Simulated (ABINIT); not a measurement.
Two runs on BaO (Fm-3m).

The database entry behind the starting cell differs from later determinations by our own check (about 0.7 % short), so it need not match the best structure at ambient conditions.

Symmetry: Fm-3m, No. 225, cubic system. Conventional cell: a = 5.500 Å, b = 5.500 Å, c = 5.500 Å, α = 90.00°, β = 90.00°, γ = 90.00°. Nearest to Ba lie 6 O at 2.75 Å. Nearest to O lie 6 Ba at 2.75 Å. Farther neighbours and most contacts between anions are not listed.

```xyz
2
Lattice="0.0000 2.7500 2.7500 2.7500 0.0000 2.7500 2.7500 2.7500 0.0000" Properties=species:S:1:pos:R:3 pbc="T T T"
Ba    0.0000    0.0000    0.0000
O     2.7500    2.7500    2.7500
```

The cell and positions come from the Crystallography Open Database and are kept as given unless a step says otherwise. Spin-orbit coupling is left out unless a run names it.

The first (ABINIT, G0W0 on LDA, norm-conserving files, 4×4×4 mesh, 46 bands, screening to 106.1 eV, Godby-Needs plasmon pole) moved the gap on the mesh from 1.80 eV to 3.09 eV.

**Question.** What gap does the second give (ABINIT, evGW on LDA, norm-conserving files, 4×4×4 mesh, 46 bands, screening to 106.1 eV, Godby-Needs plasmon pole, carried to self-consistency)?

3.78 eV, that is +0.68 eV from the first. Updating W too weakens the screening and widens the gap further.

The 4×4×4 mesh is coarse for this cell, which bears on the long-range parts of exchange and screening.

In the updated screening the q = 0 part is built from Kohn-Sham bands under a rigid shift, the other q from the quasiparticle levels.

Wall times in the study that this comes from, which may hold more runs than are used here (ABINIT, LDA, BaO, 2 atoms, cutoff 36 Ha), all on 4 MPI ranks of Arm Neoverse V1, shared host:

| run | k-mesh | bands | screening cutoff | frequencies | runs | wall time |
| --- | --- | --- | --- | --- | --- | --- |
| SCF | 6×6×6 | – | – | – | 1 | 7.9 s |
| states at fixed density | 4×4×4 | 50 | – | – | 1 | 7.3 s |
| screening | 4×4×4 | 46 | 3.9 Ha | plasmon pole | 1 | 7.4 s |
| G0W0 self-energy | 4×4×4 | 46 | 3.9 Ha | plasmon pole | 1 | 3.9 s |
| screening, one cycle | 4×4×4 | 46 | 3.9 Ha | plasmon pole | 6 | 3.1 to 6.7 s each |
| evGW self-energy, one cycle | 4×4×4 | 46 | 3.9 Ha | plasmon pole | 3 | 25 s each |

Each time is that of one step. Some steps read the files of earlier runs, which need not all be listed here.

[Paths, hosts, dates, memory and timing lines, banners, echoed tables and standing remarks are left out of the program output.]

[Logs are printed without paths, hosts, clocks, repeated set-up lines and the standing remarks that a program may print on its own settings, such as how far it seeks lower states.]

[Runs of the session that timed out or met a known fault of the program may be left out.]

[Hosts, paths, dates, database ids (printed as entryN), source tags and the programs' standing remarks are cut or masked in the printed files.]

[G0W0 gaps are taken among the corrected bands and points alone; a level outside them can change the order at an edge.]

[Where the unnamed code stands beside ABINIT at settings called matched, ABINIT's density can come from a denser mesh and the files from another edition; pairs whose starting gaps differed by over 0.03 eV were left out, so agreement reads better than it is.]
